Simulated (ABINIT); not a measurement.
**KBr (Pm-3m): G0W0 in ABINIT against the bands in the self-energy**

Aim: move the bands in the self-energy of a G0W0 run on KBr (Pm-3m) over a wide range.

Calculated with ABINIT 10.8.3; LDA and many-body steps on it, plane waves.

## Step 1: Starting point

The structure is cubic, space group Pm-3m (No. 221). Conventional cell: a = 4.043 Å, b = 4.043 Å, c = 4.043 Å, α = 90.00°, β = 90.00°, γ = 90.00°. Nearest to K lie 8 Br at 3.50 Å. Br has 8 K at 3.50 Å nearest. Farther neighbours and most contacts between anions are not listed.

The cell and positions are those that the Materials Project relaxed with its own functionals (PBE, PBE+U or r2SCAN), kept fixed. This is not the form that KBr usually takes at ambient conditions.

## Step 2: Screening, 2×2×2 mesh, 115 bands, screening to 176.9 eV

This step: ABINIT 10.8.3; RPA screening on LDA, plane waves, norm-conserving pseudopotentials.

The RPA dielectric matrix is built and inverted for each q.

run.abi reads:

```
acell 3*1.0 Angstrom
rprim 
  4.043499000000 0.000000000000 0.000000000000
  0.000000000000 4.043499000000 0.000000000000
  0.000000000000 0.000000000000 4.043499000000
ntypat 2
znucl 19 35
natom 2
typat 1 2
xred 
  0.000000000000 0.000000000000 0.000000000000
  0.500000000000 0.500000000000 0.500000000000
pp_dirpath "pseudos"
pseudos "K.upf, Br.upf"
ecut 32
ngkpt 2 2 2
nshiftk 1
shiftk 0 0 0
kptopt 1
chksymbreak 0
istwfk *1
occopt 1
irdwfk 1
optdriver 3
nband 115
ecuteps 6.5
inclvkb 2
awtr 1
symchi 1
indata_prefix "in"
outdata_prefix "out"
tmpdata_prefix "tmp"
```

The run is started by

```bash
$ OMP_NUM_THREADS=1 mpirun -n 4 abinit run.abi > log
```

The program printed:

```text
.Version 10.8.3 of ABINIT. v10.8.2 released Aug 2026.

 Symmetries : space group Pm -3 m (#221); Bravais cP (primitive cubic)
[... echo of the input left out ...]
== DATASET  1 ==================================================================
-   mpi_nproc: 4, omp_nthreads: 1 (-1 if OMP is not activated)

--- !DatasetInfo
iteration_state: {dtset: 1, }
dimensions: {natom: 2, nkpt: 4, mband: 115, nsppol: 1, nspinor: 1, nspden: 1, mpw: 3900, }
cutoff_energies: {ecut:  32.0, pawecutdg:  -1.0, }
electrons: {nelect:   1.60000000E+01, charge:   0.00000000E+00, occopt:   1.00000000E+00, tsmear:   1.00000000E-02, }

 SCREENING: Calculation of the susceptibility and dielectric matrices

 Based on a program developped by R.W. Godby, V. Olevano, G. Onida, and L. Reining.
 Incorporated in ABINIT by V. Olevano, G.-M. Rignanese, and M. Torrent.
.Using double precision arithmetic ; gwpc =  8

[... cell and pseudopotentials left out ...]
--------------------------------------------------------------------------------

 ==== K-mesh for the wavefunctions ====
 Number of points in the irreducible wedge :     4
[... list of points left out ...]
 Together with 48 symmetry operations and time-reversal symmetry
 yields     8 points in the full Brillouin Zone.

 ==== Q-mesh for the screening function ====
 Number of points in the irreducible wedge :     4
[... list of points left out ...]
 Together with 48 symmetry operations and time-reversal symmetry
 yields     8 points in the full Brillouin Zone.

 setmesh: FFT mesh size selected  =    30x   30x   30
          total number of points  =        27000

 vcoul_init : cutoff-mode = AUXILIARY_FUNCTION
 q-points for optical limit:   1
     1)      0.000010    0.000020    0.000030

- screening: taking advantage of time-reversal symmetry
- Maximum band index for partially occupied states nbvw = 8
- Remaining bands to be divided among processors   nbcw = 107
- Number of bands treated by each node ~26

 Number of electrons calculated from density =   16.0000; Expected =   16.0000
 average of density, n =  0.035863
 r_s =    1.8811
 omega_plasma =   18.2676 [eV]

 calculating chi0 at frequencies [eV] :
  1    0.000000E+00    0.000000E+00
  2    0.000000E+00    1.826759E+01

--------------------------------------------------------------------------------
  q-point number  1        q = ( 0.000000, 0.000000, 0.000000) [r.l.u.]
--------------------------------------------------------------------------------
[... chi0 elements left out ...]
 For q-point:  0.000010 0.000020 0.000030
  dielectric constant =   3.7677
  dielectric constant without local fields =   4.4218

  Average fulfillment of the sum rule on Im[epsilon] for q-point    1 :     76.78  [%]
[... wings left out ...]
  q-point number  2        q = ( 0.500000, 0.000000, 0.000000) [r.l.u.]
--------------------------------------------------------------------------------
[... chi0 elements left out ...]
  Average fulfillment of the sum rule on Im[epsilon] for q-point    2 :     81.68  [%]

 [... 2 further q-points ...]
```

Run time: 5 s. Hardware: 4 MPI ranks of Arm Neoverse V2, shared host; peak memory 0.57 GiB; 20 s of CPU time.

This step gave:

| Quantity | Value |
| --- | --- |
| ε∞ with local fields, on this mesh, along the program's q direction | 3.768 |
| the same without local fields | 4.422 |
| plasma frequency | 18.27 eV |
| plane waves in the screening matrix | 365 |

Local fields lower ε∞ by 15 %. On a Γ-centred mesh this coarse the value itself is usually too large, while a short band sum pulls it down.

## Step 3: 16 bands

This step: G0W0 on LDA, plane waves, norm-conserving pseudopotentials.

run.abi, as its differences from that of step 2:

```diff
@@ -23,8 +23,17 @@
 irdwfk 1
-optdriver 3
-nband 115
+optdriver 4
+nband 16
+gwcalctyp 0
+ecutsigx 32
+symsigma 1
+nkptgw 2
+kptgw 
+  0.5000000000 0.5000000000 0.0000000000
+  0.0000000000 0.0000000000 0.0000000000
+bdgw 
+  6 10
+  6 11
 ecuteps 6.5
-inclvkb 2
-awtr 1
-symchi 1
+irdscr 1
+ppmodel 1
 indata_prefix "in"
```

The program printed:

```text
.Version 10.8.3 of ABINIT. v10.8.2 released Aug 2026.

 Symmetries : space group Pm -3 m (#221); Bravais cP (primitive cubic)
[... echo of the input left out ...]
== DATASET  1 ==================================================================
-   mpi_nproc: 4, omp_nthreads: 1 (-1 if OMP is not activated)

--- !DatasetInfo
iteration_state: {dtset: 1, }
dimensions: {natom: 2, nkpt: 4, mband: 16, nsppol: 1, nspinor: 1, nspden: 1, mpw: 3900, }
cutoff_energies: {ecut:  32.0, pawecutdg:  -1.0, }
electrons: {nelect:   1.60000000E+01, charge:   0.00000000E+00, occopt:   1.00000000E+00, tsmear:   1.00000000E-02, }

 SIGMA: Calculation of the GW corrections

 Based on a program developped by R.W. Godby, V. Olevano, G. Onida, and L. Reining.
 Incorporated in ABINIT by V. Olevano, G.-M. Rignanese, and M. Torrent.
.Using double precision arithmetic ; gwpc =  8

[... cell and pseudopotentials left out ...]
--------------------------------------------------------------------------------

 ==== K-mesh for the wavefunctions ====
 Number of points in the irreducible wedge :     4
[... list of points left out ...]
 Together with 48 symmetry operations and time-reversal symmetry
 yields     8 points in the full Brillouin Zone.

 ==== Q-mesh for screening function ====
 Number of points in the irreducible wedge :     4
[... list of points left out ...]
 Together with 48 symmetry operations and time-reversal symmetry
 yields     8 points in the full Brillouin Zone.

 vcoul_init : cutoff-mode = AUXILIARY_FUNCTION
 q-points for optical limit:   1
     1)      0.000010    0.000020    0.000030
 setmesh: FFT mesh size selected  =    40x   40x   40
          total number of points  =        64000

 Number of electrons calculated from density =   16.0000; Expected =   16.0000
 average of density, n =  0.035863
 r_s =    1.8811
 omega_plasma =   18.2676 [eV]

 === KS Band Gaps ===
  >>>> For spin  1
   Minimum direct gap =   3.7415 [eV], located at k-point      :   0.0000  0.0000  0.0000
   Fundamental gap    =   3.4734 [eV], Top of valence bands at :   0.5000  0.5000  0.0000
                                       Bottom of conduction at :   0.0000  0.0000  0.0000
 SIGMA fundamental parameters:
 PLASMON POLE MODEL  1
 number of plane-waves for SigmaX                 3887
 number of plane-waves for SigmaC and W            365
 number of plane-waves for wavefunctions          3887
 number of bands                                    16
 number of independent spin polarizations            1
 number of spinorial components                      1
 number of k-points in IBZ                           4
 number of q-points in IBZ                           4
 number of symmetry operations                      48
 number of k-points in BZ                            8
 number of q-points in BZ                            8
 number of frequencies for dSigma/dE                 9
 frequency step for dSigma/dE [eV]                0.25
 number of omega for Sigma on real axis              0
 max omega for Sigma on real axis  [eV]           0.00
 zcut for avoiding poles [eV]                     0.10

 EPSILON^-1 parameters (SCR file):
 dimension of the eps^-1 matrix on file            365
 dimension of the eps^-1 matrix used               365
 number of plane-waves for wavefunctions          3887
 number of bands                                   115
 number of q-points in IBZ                           4
 number of frequencies                               2
 number of real frequencies                          1
 number of imag frequencies                          1

 matrix elements of self-energy operator (all in [eV])

 Perturbative Calculation

--- !SelfEnergy_ee
iteration_state: {dtset: 1, }
kpoint     : [   0.500,    0.500,    0.000, ]
spin       : 1
KS_gap     :    4.912
QP_gap     :    7.082
Delta_QP_KS:    2.170
data: !SigmaeeData |
     Band     E0 <VxcDFT>   SigX SigC(E0)      Z dSigC/dE  Sig(E)    E-E0       E
        6  -0.485 -11.786 -15.596   3.402   0.817  -0.224 -12.119  -0.333  -0.818
        7  -0.485 -11.786 -15.596   3.402   0.817  -0.224 -12.119  -0.333  -0.818
        8   0.934 -12.877 -16.623   3.708   0.822  -0.216 -12.908  -0.031   0.903
        9   5.846  -7.855  -3.158  -2.218   0.863  -0.159  -5.716   2.139   7.985
       10   7.173  -9.021  -3.831  -2.171   0.861  -0.161  -6.421   2.600   9.774

--- !SelfEnergy_ee
iteration_state: {dtset: 1, }
kpoint     : [   0.000,    0.000,    0.000, ]
spin       : 1
KS_gap     :    3.741
QP_gap     :    5.700
Delta_QP_KS:    1.958
data: !SigmaeeData |
     Band     E0 <VxcDFT>   SigX SigC(E0)      Z dSigC/dE  Sig(E)    E-E0       E
        6   0.666 -12.659 -16.413   3.645   0.822  -0.217 -12.748  -0.089   0.577
        7   0.666 -12.659 -16.413   3.645   0.822  -0.217 -12.748  -0.089   0.577
        8   0.666 -12.659 -16.413   3.645   0.822  -0.217 -12.748  -0.089   0.577
        9   4.407  -7.880  -3.262  -2.438   0.857  -0.167  -6.011   1.869   6.276
       10   6.528  -8.328  -3.363  -2.227   0.862  -0.160  -5.967   2.361   8.888
       11   6.528  -8.328  -3.363  -2.227   0.862  -0.160  -5.967   2.361   8.888

== END DATASET(S) ==============================================================
================================================================================

 -outvars: echo values of variables after computation  --------
           etotal      0.0000000000E+00
            nband          16
             nkpt           4
          spgroup         221
 [... the other variables as echoed above ...]

 Calculation completed.
```

Run time: 3.3 s. Hardware: 4 MPI ranks; peak memory 0.57 GiB.

This step gave:

* G0W0 gap on the points computed: 5.373 eV
* starting gap on the mesh: 3.473 eV
* k of the valence top: 0.5, 0.5, 0
* k of the conduction bottom: 0, 0, 0
* Z at the valence top: 0.822
* Z at the conduction bottom: 0.857
* least direct G0W0 gap on the computed points: 5.699 eV

## Step 4: 17 bands

run.abi, as its differences from that of step 3:

```diff
@@ -24,3 +24,3 @@
 optdriver 4
-nband 16
+nband 17
 gwcalctyp 0
```

The program printed:

```text
.Version 10.8.3 of ABINIT. v10.8.2 released Aug 2026.

 Symmetries : space group Pm -3 m (#221); Bravais cP (primitive cubic)
[... echo of the input left out ...]
== DATASET  1 ==================================================================
-   mpi_nproc: 4, omp_nthreads: 1 (-1 if OMP is not activated)

--- !DatasetInfo
iteration_state: {dtset: 1, }
dimensions: {natom: 2, nkpt: 4, mband: 17, nsppol: 1, nspinor: 1, nspden: 1, mpw: 3900, }
cutoff_energies: {ecut:  32.0, pawecutdg:  -1.0, }
electrons: {nelect:   1.60000000E+01, charge:   0.00000000E+00, occopt:   1.00000000E+00, tsmear:   1.00000000E-02, }

 SIGMA: Calculation of the GW corrections

 Based on a program developped by R.W. Godby, V. Olevano, G. Onida, and L. Reining.
 Incorporated in ABINIT by V. Olevano, G.-M. Rignanese, and M. Torrent.
.Using double precision arithmetic ; gwpc =  8

[... cell and pseudopotentials left out ...]
--------------------------------------------------------------------------------

 ==== K-mesh for the wavefunctions ====
 Number of points in the irreducible wedge :     4
[... list of points left out ...]
 Together with 48 symmetry operations and time-reversal symmetry
 yields     8 points in the full Brillouin Zone.

 ==== Q-mesh for screening function ====
 Number of points in the irreducible wedge :     4
[... list of points left out ...]
 Together with 48 symmetry operations and time-reversal symmetry
 yields     8 points in the full Brillouin Zone.

 vcoul_init : cutoff-mode = AUXILIARY_FUNCTION
 q-points for optical limit:   1
     1)      0.000010    0.000020    0.000030
 setmesh: FFT mesh size selected  =    40x   40x   40
          total number of points  =        64000

 Number of electrons calculated from density =   16.0000; Expected =   16.0000
[...]
number of omega for Sigma on real axis              0
 max omega for Sigma on real axis  [eV]           0.00
 zcut for avoiding poles [eV]                     0.10

 EPSILON^-1 parameters (SCR file):
 dimension of the eps^-1 matrix on file            365
 dimension of the eps^-1 matrix used               365
 number of plane-waves for wavefunctions          3887
 number of bands                                   115
 number of q-points in IBZ                           4
 number of frequencies                               2
 number of real frequencies                          1
 number of imag frequencies                          1

 matrix elements of self-energy operator (all in [eV])

 Perturbative Calculation

--- !SelfEnergy_ee
iteration_state: {dtset: 1, }
kpoint     : [   0.500,    0.500,    0.000, ]
spin       : 1
KS_gap     :    4.912
QP_gap     :    6.993
Delta_QP_KS:    2.081
data: !SigmaeeData |
     Band     E0 <VxcDFT>   SigX SigC(E0)      Z dSigC/dE  Sig(E)    E-E0       E
        6  -0.485 -11.786 -15.596   3.294   0.815  -0.227 -12.206  -0.420  -0.905
        7  -0.485 -11.786 -15.596   3.294   0.815  -0.227 -12.206  -0.420  -0.905
        8   0.934 -12.877 -16.623   3.641   0.821  -0.218 -12.963  -0.086   0.848
[...]
--- !SelfEnergy_ee
iteration_state: {dtset: 1, }
kpoint     : [   0.000,    0.000,    0.000, ]
spin       : 1
KS_gap     :    3.741
QP_gap     :    5.723
Delta_QP_KS:    1.981
data: !SigmaeeData |
     Band     E0 <VxcDFT>   SigX SigC(E0)      Z dSigC/dE  Sig(E)    E-E0       E
[...]
10   6.528  -8.328  -3.363  -2.254   0.861  -0.161  -5.993   2.335   8.863
       11   6.528  -8.328  -3.363  -2.254   0.861  -0.161  -5.993   2.335   8.863

== END DATASET(S) ==============================================================
================================================================================

 -outvars: echo values of variables after computation  --------
           etotal      0.0000000000E+00
            nband          17
             nkpt           4
          spgroup         221
 [... the other variables as echoed above ...]

 Calculation completed.
```

Wall time 3.6 s (4 MPI ranks); peak memory 0.57 GiB.

This step gave:

| Quantity | Value |
| --- | --- |
| G0W0 gap on the points computed | 5.377 eV |
| starting gap on the mesh | 3.473 eV |
| k of the valence top | 0.5, 0.5, 0 |
| k of the conduction bottom | 0, 0, 0 |
| Z at the valence top | 0.821 |
| Z at the conduction bottom | 0.856 |
| least direct G0W0 gap on the computed points | 5.722 eV |

[end of part 1 of 2]

[Paths, hosts, dates, memory and timing lines, banners, echoed tables and standing remarks are left out of the program output.]

[Logs are printed without paths, hosts, clocks, repeated set-up lines and the standing remarks that a program may print on its own settings, such as how far it seeks lower states.]

[Runs of the session that timed out or met a known fault of the program may be left out.]

[Hosts, paths, dates, database ids (printed as entryN), source tags and the programs' standing remarks are cut or masked in the printed files.]

[G0W0 gaps are taken among the corrected bands and points alone; a level outside them can change the order at an edge.]

[Where the unnamed code stands beside ABINIT at settings called matched, ABINIT's density can come from a denser mesh and the files from another edition; pairs whose starting gaps differed by over 0.03 eV were left out, so agreement reads better than it is.]
